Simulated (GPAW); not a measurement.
# Core-hole calculation of the Zn K edge in ZnCdTeSe (R3m), part 2 of 2

What does one-electron theory with a core hole give for the Zn K edge of ZnCdTeSe (R3m)?

GPAW 26.7.0; X-ray absorption from dipole matrix elements to empty bands, plane-wave PAW LDA.

So far. Step 2 (Ground state of the crystal): The mesh shows no gap, so the system is treated as a metal and the core electron is put at the Fermi level (neutral cell). Step 3 (Spectrum without a core hole, Zn atom 4): Main maxima below 30 eV (height): 5.2 eV (1.68), 11.2 eV (1.35), 17.2 eV (1.02), 23.4 eV (0.98) and 29.0 eV (1.08). A K edge sees empty p states on the absorber.

## 5. Spectrum with XCH, Zn atom 4

The holes are 7.6 Å apart. In GPAW the data set carries the hole's charge, so charge=0 means a charged cell and charge=-1 a neutral one. The excited electron is kept in the cell, where it fills the lowest empty states and screens the hole. After the field has converged, empty bands are computed with the density fixed and the dipole matrix elements are summed.

xas.py

```python
import numpy as np
from ase import Atoms
from ase.parallel import parprint, paropen
from gpaw import GPAW, PW, FermiDirac, Mixer, MixerDif, setup_paths
from gpaw.test import gen
setup_paths.insert(0, '.')
gen('Zn', name='fch1s', xcname='LDA', corehole=(1, 0, 1), write_xml=True)
from gpaw.mpi import world
world.barrier()

atoms = Atoms('Te3Cd3Se3Zn3',
    cell=[[0, 7.57054732, 0],
     [6.5562863, 3.78527366, 0],
     [-2.18542877, -1.26175789, -7.21255574]],
    scaled_positions=[[0, 0.49331367, 0.47994101],
     [0.33333333, 0.826647, 0.47994101],
     [0.66666667, 0.15998034, 0.47994101],
     [0, 0.88170533, 0.64511599],
     [0.33333333, 0.21503866, 0.64511599],
     [0.66666667, 0.548372, 0.64511599],
     [0, 0.005131, 0.015393],
     [0.33333333, 0.33846433, 0.015393],
     [0.66666667, 0.67179767, 0.015393],
     [0, 0.36985, 0.10955],
     [0.33333333, 0.70318333, 0.10955],
     [0.66666667, 0.03651667, 0.10955]],
    pbc=True)
atoms.calc = calc = GPAW(legacy_gpaw=True, mode=PW(430), xc='LDA', setups={9: 'fch1s'},
    kpts={'size': (3, 3, 3), 'gamma': True}, occupations=FermiDirac(0.1),
    charge=-1, mixer=Mixer(0.1, 5, 50), maxiter=150,
    convergence={'density': 0.0001}, txt='scf.txt')
energy = atoms.get_potential_energy() + calc.get_reference_energy()
ef = calc.get_fermi_level()
out = dict(energy=energy, fermi=ef, forces=atoms.get_forces().tolist())
parprint(f'all-electron energy {energy:.4f} eV, Fermi level {ef:.4f} eV')
ev = np.array([[calc.get_eigenvalues(k, s) for k in range(len(calc.get_ibz_k_points()))] for s in range(calc.get_number_of_spins())])
out['homo'], out['lumo'], out['counts'] = ev[ev < ef].max(), ev[ev > ef].min(), sorted(set((ev < ef).sum((0, 2)).tolist()))
out['filled'] = (ev[:, 0] < ef).sum(1).tolist()

from ase.units import Ha
from gpaw.xas import dipole_matrix_elements
nb = int(calc.get_number_of_electrons() / 2) + 215
top, nb = nb, nb + 8 + nb // 12
nscf = calc.fixed_density(kpts={'size': (3, 3, 3), 'gamma': True}, nbands=nb,
    convergence={'bands': top, 'eigenstates': 1e-5}, maxiter=60, txt='nscf.txt')
cell = atoms.cell.array
ops = [cell.T @ U.T @ np.linalg.inv(cell.T) for U in nscf.wfs.kd.symmetry.op_scc]
E = np.arange(-6, 34, 0.1)
fwhm = np.interp(E, [4, 25], [1.67, 3.5])
Y, X, zero, highest = 0, 0, 1e9, 1e9
for spin in range(nscf.get_number_of_spins()):
    wfs = nscf.wfs
    A = dipole_matrix_elements(wfs.setups[9])
    eps = np.zeros((wfs.kd.nibzkpts, nb))
    d = np.zeros((3, A.shape[1], wfs.kd.nibzkpts, nb), complex)
    for kpt in wfs.kpt_u:
        if kpt.s == spin and 9 in kpt.P_ani:
            eps[kpt.k] = kpt.eps_n * Ha
            d[:, :, kpt.k] = (kpt.weight * wfs.nspins / 2) ** 0.5 * np.inner(A, kpt.P_ani[9])
    world.sum(eps)
    world.sum(d)
    T = np.einsum('amkn,bmkn->abkn', d, d.conj()).real
    T = sum(np.einsum('ai,ijkn,bj->abkn', R, T, R) for R in ops) / len(ops)
    empty = eps > ef
    zero, highest = min(zero, eps[empty].min()), min(highest, eps[:, top - 1].min())
    lines = [(eps, T, empty)] if spin == 0 else lines + [(eps, T, empty)]
for eps, T, empty in lines:
    f = np.einsum('aakn->akn', T).reshape(3, -1)
    x = eps.ravel() - zero
    w = np.interp(x, E, fwhm) / 2.35482
    g = np.exp(-0.5 * ((E[:, None] - x) / w) ** 2) / (w * (2 * np.pi) ** 0.5)
    Y = Y + (f * empty.ravel()) @ g.T
    X = X + (f * ~empty.ravel()) @ g.T
out.update(E=E.round(2).tolist(), xas=Y.tolist(), xes=X.tolist(), zero=zero, valid=highest - zero, nk=len(eps), nb=nb)
for i in range(0, len(E), 10):
    parprint(f'{E[i]:7.2f}', *(f'{v:10.3e}' for v in Y[:, i]))
import json
with paropen('out.json', 'w') as f:
    json.dump(out, f)
```

The run is started by

```bash
$ OMP_NUM_THREADS=1 mpirun -n 4 gpaw python xas.py
```

Numbers of over 12 decimals in the logs are rounded to 6 here.

Log:

```text
Input parameters:
  charge: -1
  convergence: {density: 0.0001}
  kpts: {gamma: True,
         size: (3, 3, 3)}
  maxiter: 150
  mixer: {backend: pulay,
          beta: 0.1,
          method: separate,
          nmaxold: 5,
          weight: 50}
  mode: {ecut: 430.0,
         name: pw}
  occupations: {fixmagmom: False,
                name: fermi-dirac,
                width: 0.1}
  setups: {9: fch1s}

Initialize ...

[... PAW data sets ...]

Reference energy: -1344755.940276  # eV

Spin-paired calculation

[... convergence settings ...]
Symmetries present (total): 1
  [... symmetry matrices ...]

27 k-points: 3 x 3 x 3 Monkhorst-Pack grid
14 k-points in the irreducible part of the Brillouin zone
       k-points in crystal coordinates                weights
   0:     0.00000000    0.00000000    0.00000000          1/27
   1:     0.00000000    0.00000000    0.33333333          2/27
   2:     0.00000000    0.33333333   -0.33333333          2/27
   3:     0.00000000    0.33333333    0.00000000          2/27
   4:     0.00000000    0.33333333    0.33333333          2/27
   5:     0.33333333   -0.33333333   -0.33333333          2/27
   6:     0.33333333   -0.33333333    0.00000000          2/27
   7:     0.33333333   -0.33333333    0.33333333          2/27
   8:     0.33333333    0.00000000   -0.33333333          2/27
   9:     0.33333333    0.00000000    0.00000000          2/27
          ...
  13:     0.33333333    0.33333333    0.33333333          2/27

Wave functions: Plane wave expansion
  Cutoff energy: 430.000 eV
  Number of coefficients (min, max): 7225, 7272
  Pulay-stress correction: 0.000000 eV/Ang^3 (de/decut=0.000000)
  Using FFTW library
  Wavefunction extrapolation:
    Improved wavefunction reuse through dual PAW basis

Occupation numbers: Fermi-Dirac:
  width: 0.1000  # eV

Eigensolver
   Davidson(niter=2)

Densities:
  Coarse grid: 40*40*40 grid
  Fine grid: 80*80*80 grid
  Total Charge: 0.000000

Density mixing:
  Method: separate
  Backend: pulay
  Linear mixing parameter: 0.1
  old densities: 5
  Width of damping distribution: 1.1
  Damping of long wavelength oscillations: 50

[... Hamiltonian set-up ...]
Number of atoms: 12
Number of atomic orbitals: 78
Number of bands in calculation: 70
Number of valence electrons: 109
Bands to converge: occupied

... initialized

Initializing position-dependent things.

Density initialized from atomic densities
Creating initial wave functions:
  70 bands from LCAO basis set

                       Se

          Zn   Se    Zn

       Se    Zn
          Te         Te
                 Cd
             Te
         Cd         Cd

Atomic positions and initial magnetic moments

Positions:
   0 Te     2.185429    1.261758   -3.461601    ( 0.0000,  0.0000,  0.0000)
   1 Te     4.370858    5.047032   -3.461601    ( 0.0000,  0.0000,  0.0000)
   2 Te     0.000000    5.047032   -3.461601    ( 0.0000,  0.0000,  0.0000)
   3 Cd     4.370858    2.523516   -4.652935    ( 0.0000,  0.0000,  0.0000)
   4 Cd    -0.000000    2.523516   -4.652935    ( 0.0000,  0.0000,  0.0000)
   5 Cd     2.185429    6.308789   -4.652935    ( 0.0000,  0.0000,  0.0000)
   6 Se    -0.000000   -0.000000   -0.111023    ( 0.0000,  0.0000,  0.0000)
   7 Se     2.185429    3.785274   -0.111023    ( 0.0000,  0.0000,  0.0000)
   8 Se     4.370858    7.570547   -0.111023    ( 0.0000,  0.0000,  0.0000)
   9 Zn     2.185429    1.261758   -0.790135    ( 0.0000,  0.0000,  0.0000)
  10 Zn     4.370858    5.047032   -0.790135    ( 0.0000,  0.0000,  0.0000)
  11 Zn     0.000000    5.047032   -0.790135    ( 0.0000,  0.0000,  0.0000)

Unit cell:
           periodic     x           y           z      points  spacing
  1. axis:    yes    0.000000    7.570547    0.000000    40     0.1639
  2. axis:    yes    6.556286    3.785274    0.000000    40     0.1569
  3. axis:    yes   -2.185429   -1.261758   -7.212556    40     0.1803

  Lengths:   7.570547   7.570547   7.641276
  Angles:  109.283827  99.504437  60.000000

Effective grid spacing dv^(1/3) = 0.1775

iter:   1   -51.185206
iter:   2   -48.699010   -1.29  -1.17
iter:   3   -46.818189   -1.38  -1.28
iter:   4   -46.675416   -1.98  -1.47
iter:   5   -46.617640   -2.43  -1.59
iter:   6   -46.592819   -2.84  -2.17
iter:   7   -46.574717c  -3.47  -2.39
iter:   8   -46.574274c  -4.28  -2.81
iter:   9   -46.573319c  -4.43  -2.99
iter:  10   -46.573328c  -5.50  -3.37
iter:  11   -46.573264c  -5.75  -3.49
iter:  12   -46.573267c  -6.17  -3.58
iter:  13   -46.573246c  -6.76  -3.75
iter:  14   -46.573233c  -6.65  -3.80
iter:  15   -46.573233c  -6.88  -3.93
iter:  16   -46.573232c  -7.23  -4.55c
iter:  17   -46.573232c  -8.45c -4.73c

Converged after 17 iterations.

Dipole moment: (7.452616, 4.302770, 35.361392) |e|*Ang

Energy contributions relative to reference atoms: (reference = -1344755.940276)

Kinetic:        +77.087500
Potential:      -72.648066
External:        +0.000000
XC:             -51.674027
Entropy (-ST):   -0.088866
Local:           +0.705795
SIC:             +0.000000
--------------------------
Free energy:    -46.617665
Extrapolated:   -46.573232

Showing only first 2 kpts
 Kpt  Band  Eigenvalues  Occupancy
  0    52      2.99072    2.00000
  0    53      3.40058    1.99989
  0    54      3.40086    1.99989
  0    55      5.29138    0.00022

  1    52      3.29231    1.99996
  1    53      3.29317    1.99996
  1    54      3.60381    1.99915
[...]
Fermi level: 4.38003

No gap
No difference between direct/indirect transitions

Forces in eV/Ang:
  0 Te    0.01231    0.00711   -0.46159
  1 Te   -0.00682    0.00397   -0.13581
  2 Te    0.00003   -0.00789   -0.13581
  3 Cd    0.06916    0.03993    0.08718
  4 Cd   -0.07103    0.04133    0.09732
  5 Cd    0.00028   -0.08218    0.09732
  6 Se   -0.31562   -0.18223    0.16943
  7 Se   -0.00771    0.34768    0.14917
  8 Se    0.29724   -0.18051    0.14917
  9 Zn    0.00201    0.00116    0.14495
 10 Zn    0.00944    0.00686   -0.08060
 11 Zn    0.01066    0.00474   -0.08060
Scalar-relativistic atomic LDA calculation for Zn (Zinc, Z=30)
Core hole in 1s state (1s occupation: 1.0)
600 radial gridpoints.
|------------------------------------------------|
|------------------------------------------------|
[... the atom generator's iteration count ...]

Energy contributions:
-------------------------
Kinetic:    +1455.313461
XC:           -60.592874
Potential:  -2831.921453
-------------------------
Total:      -1437.200866

state      eigenvalue         ekin         rmax
-----------------------------------------------
1s^1.0 :  -362.370562   457.247084        0.033
2s^2.0 :   -45.586324    89.692358        0.186
2p^6.0 :   -40.551796    88.902557        0.147
3s^2.0 :    -5.578362    20.178333        0.572
3p^6.0 :    -3.921210    18.278078        0.568
3d^10.0:    -1.035193    13.091422        0.530
4s^2.0 :    -0.603317     2.163486        1.866
4p^0.0 :    -0.343743     1.345124        2.300
-----------------------------------------------
(units: Bohr and Hartree)

Generating PAW setup
Kinetic energy of the core from tauc = 1332.765430293097
Cutoffs:
rc(s)=2.430
rc(p)=2.400
rc(d)=2.230
rc(vbar)=2.260
rc(comp)=2.200
rc(nct)=2.430

Kinetic energy of the core states: 1320.072273
Charge: 1.0
Core electrons: 17.0
Valence electrons: 12.0
Pseudo-core charge: 0.063801
Shape function alpha=2.066
Pseudo-electron charge 3.436182
state    eigenvalue         norm
--------------------------------
4s(2) :    -0.603317     1.206269
*s    :     0.396683
4p(0) :    -0.343743     1.021921
*p    :     0.656257
3d(10):    -1.035193     0.095984
*d    :    -0.035193
--------------------------------

Diagonalizing with gridspacing h=0.050

state   all-electron     PAW
-------------------------------
4s:      -0.603317    -0.603615
4p:      -0.343743    -0.343956
3d:      -1.035193    -1.035651
*f:                   -0.018332
-------------------------------
all-electron energy -1344802.5135 eV, Fermi level 4.3800 eV
[...]
31.00  1.187e-07  1.197e-07  1.443e-07
  32.00  1.232e-07  1.235e-07  1.458e-07
  33.00  1.365e-07  1.361e-07  1.493e-07
```

Wall time 5.8 min (4 MPI ranks of Intel Xeon Platinum 8259CL at 2.50GHz (Skylake/Cascade Lake), shared host); peak memory 0.66 GiB.

The Zn K spectrum, Zn atom 4, excited-electron core hole (neutral cell) (energy from the lowest empty level; intensity scaled to a mean of 1 over the first 20 eV; polarised curves are means over the symmetry-equivalent atoms):

| E (eV) | isotropic | ε ⊥ c | ε ∥ c |
| --- | --- | --- | --- |
| -2.0 | 0.00 | 0.00 | 0.00 |
| -1.5 | 0.00 | 0.00 | 0.00 |
| -1.0 | 0.02 | 0.02 | 0.02 |
| -0.5 | 0.07 | 0.08 | 0.06 |
| 0.0 | 0.20 | 0.22 | 0.17 |
| 0.5 | 0.42 | 0.43 | 0.41 |
| 1.0 | 0.70 | 0.65 | 0.80 |
| 1.5 | 0.96 | 0.83 | 1.23 |
| 2.0 | 1.21 | 1.06 | 1.49 |
| 2.5 | 1.49 | 1.45 | 1.57 |
| 3.0 | 1.82 | 1.90 | 1.66 |
| 3.5 | 2.05 | 2.18 | 1.78 |
| 4.0 | 2.03 | 2.15 | 1.79 |
| 4.5 | 1.75 | 1.81 | 1.62 |
| 5.0 | 1.42 | 1.42 | 1.41 |
| 5.5 | 1.21 | 1.19 | 1.25 |
| 6.0 | 1.11 | 1.10 | 1.12 |
| 6.5 | 1.04 | 1.05 | 1.02 |
| 7.0 | 0.97 | 0.99 | 0.93 |
| 7.5 | 0.92 | 0.94 | 0.88 |
| 8.0 | 0.92 | 0.95 | 0.86 |
| 8.5 | 0.99 | 1.05 | 0.87 |
| 9.0 | 1.08 | 1.17 | 0.88 |
| 9.5 | 1.13 | 1.24 | 0.92 |
| 10.0 | 1.12 | 1.20 | 0.96 |
| 10.5 | 1.03 | 1.05 | 0.97 |
| 11.0 | 0.90 | 0.87 | 0.96 |
| 11.5 | 0.78 | 0.71 | 0.93 |
| 12.0 | 0.71 | 0.61 | 0.91 |
| 12.5 | 0.69 | 0.59 | 0.91 |
| 13.0 | 0.71 | 0.60 | 0.91 |
| 13.5 | 0.73 | 0.64 | 0.91 |
| 14.0 | 0.76 | 0.69 | 0.89 |
| 14.5 | 0.78 | 0.74 | 0.86 |
| 15.0 | 0.81 | 0.80 | 0.83 |
| 15.5 | 0.82 | 0.84 | 0.80 |
| 16.0 | 0.83 | 0.86 | 0.77 |
| 16.5 | 0.82 | 0.86 | 0.74 |
| 17.0 | 0.81 | 0.85 | 0.71 |
| 17.5 | 0.79 | 0.84 | 0.69 |
| 18.0 | 0.77 | 0.83 | 0.66 |
| 18.5 | 0.76 | 0.81 | 0.65 |
| 19.0 | 0.74 | 0.80 | 0.64 |
| 19.5 | 0.74 | 0.78 | 0.65 |
| 20.0 | 0.74 | 0.78 | 0.66 |
| 20.5 | 0.76 | 0.80 | 0.69 |
| 21.0 | 0.79 | 0.82 | 0.72 |
| 21.5 | 0.82 | 0.85 | 0.75 |
| 22.0 | 0.84 | 0.87 | 0.78 |
| 22.5 | 0.84 | 0.87 | 0.80 |
| 23.0 | 0.84 | 0.85 | 0.81 |
| 23.5 | 0.82 | 0.83 | 0.81 |
| 24.0 | 0.81 | 0.80 | 0.81 |
| 24.5 | 0.79 | 0.78 | 0.82 |
| 25.0 | 0.79 | 0.76 | 0.84 |
| 25.5 | 0.80 | 0.76 | 0.88 |
| 26.0 | 0.83 | 0.78 | 0.93 |
| 26.5 | 0.87 | 0.81 | 0.99 |
| 27.0 | 0.91 | 0.85 | 1.03 |
| 27.5 | 0.94 | 0.88 | 1.04 |
| 28.0 | 0.94 | 0.90 | 1.03 |
| 28.5 | 0.92 | 0.89 | 1.00 |
| 29.0 | 0.88 | 0.85 | 0.95 |
| 29.5 | 0.83 | 0.79 | 0.90 |
| 30.0 | 0.78 | 0.74 | 0.86 |
| 30.5 | 0.74 | 0.70 | 0.83 |
| 31.0 | 0.72 | 0.68 | 0.82 |
| 31.5 | 0.73 | 0.68 | 0.82 |
| 32.0 | 0.74 | 0.70 | 0.83 |

Main maxima below 30 eV (height): 3.8 eV (2.07), 9.6 eV (1.14), 16.0 eV (0.83), 22.6 eV (0.84) and 27.8 eV (0.94). 

The total-energy difference is 9672.51 eV. One term is added: -30.82 eV, since the hole is spin-paired here and a spin-polarised one costs that much less in the free atom (computed apart). The photon energy is then 9641.69 eV. The tabulated edge of the element is 9659 eV. The functional leaves an error in such absolute values: in the free atom LDA prices this hole 19.1 eV below PBE (computed apart), and PBE is itself good to a few eV.

## 6. What the core hole does

Both curves are counted from their own zero, so only the shift of weight within the empty states shows.

| E (eV) | no hole | XCH |
| --- | --- | --- |
| -2.0 | 0.00 | 0.00 |
| -1.0 | 0.00 | 0.02 |
| 0.0 | 0.04 | 0.20 |
| 1.0 | 0.17 | 0.70 |
| 2.0 | 0.40 | 1.21 |
| 3.0 | 0.64 | 1.82 |
| 4.0 | 1.17 | 2.03 |
| 5.0 | 1.67 | 1.42 |
| 6.0 | 1.54 | 1.11 |
| 7.0 | 1.39 | 0.97 |
| 8.0 | 1.24 | 0.92 |
| 9.0 | 1.04 | 1.08 |
| 10.0 | 1.17 | 1.12 |
| 11.0 | 1.35 | 0.90 |
| 12.0 | 1.23 | 0.71 |
| 13.0 | 0.93 | 0.71 |
| 14.0 | 0.80 | 0.76 |
| 15.0 | 0.86 | 0.81 |
| 16.0 | 0.96 | 0.83 |
| 17.0 | 1.02 | 0.81 |
| 18.0 | 0.98 | 0.77 |
| 19.0 | 0.88 | 0.74 |
| 20.0 | 0.82 | 0.74 |
| 21.0 | 0.84 | 0.79 |
| 22.0 | 0.90 | 0.84 |
| 23.0 | 0.97 | 0.84 |
| 24.0 | 0.97 | 0.81 |
| 25.0 | 0.90 | 0.79 |
| 26.0 | 0.87 | 0.83 |
| 27.0 | 0.93 | 0.91 |
| 28.0 | 1.03 | 0.94 |
| 29.0 | 1.08 | 0.88 |
| 30.0 | 1.04 | 0.78 |
| 31.0 | 0.96 | 0.72 |
| 32.0 | 0.88 | 0.74 |

With each curve scaled to its own mean, the area from −2 to 6 eV with the hole is 8.0 against 4.9, and the centre of weight from −1 to 20 eV moves by -1.5 eV: the hole pulls the absorber's empty states down.

## 7. Results

```json
{
 "absorber and edge": "Zn K, atom 4 of the ground-state input (counted from 1)",
 "surroundings": "3 Se at 2.61 Å and 1 Te at 2.67 Å (tetrahedral, site symmetry 3m)",
 "highest intensity below 24 eV": "3.8 eV above the zero, height 2.07",
 "photon energy of the zero, with the added terms": "9641.7 eV (raw 9672.5 eV; LDA puts this hole about 19 eV below PBE, itself good to a few eV)"
}
```

In words: The Zn K edge of atom 4, with 3 Se at 2.61 Å and 1 Te at 2.67 Å (tetrahedral, site symmetry 3m), has its highest intensity of the first 24 eV at 3.8 eV above the zero, near 9645 eV in photon energy (LDA puts this hole about 19 eV below PBE, itself good to a few eV), 2.1 times the mean level of the first 20 eV (Gaussian full width 1.67 eV up to 4 eV, rising linearly to 3.5 eV at 25 eV). With each curve scaled to its own mean, the area from −2 to 6 eV with the hole is 8.0 against 4.9, and the centre of weight from −1 to 20 eV moves by -1.5 eV: the hole pulls the absorber's empty states down. At the Zn K edge of atom 4 polarisation matters most near 1.8 eV, where the curves differ by 0.5 on this scale. 1 further run of this session is left out of this account as redundant. The script folds with a Gaussian, whereas the core hole's own line is a Lorentzian, so the onset is too steep and the first peak too high. The unit cell's mesh shows no gap over 0.35 eV. That is right for a metallic compound; for a small-gap or correlated insulator it would be the fault of the functional or of the assumed magnetic order, and the hole would be screened too well. The mesh is coarse (0.33 Å⁻¹ between points), so small maxima may be mesh ripples. The structure is a computed Materials Project entry and may be a hypothetical form.

[Banner, clock and machine lines of the logs are left out without a mark of their own.]

[Logs are printed without paths, hosts, clocks, repeated set-up lines and the standing remarks that a program may print on its own settings, such as how far it seeks lower states.]

[Hosts, paths, dates, database ids (printed as entryN), source tags and the programs' standing remarks are cut or masked in the printed files.]

[Lists of maxima count a maximum above −3 eV only where it reaches 4 % of the highest in the window and stands out from its surroundings by 2 % of it (1.5 % where it reaches 55 %); shoulders and weaker maxima are passed over, and of the rest the first, up to two pre-edge ones and the few strongest are named.]
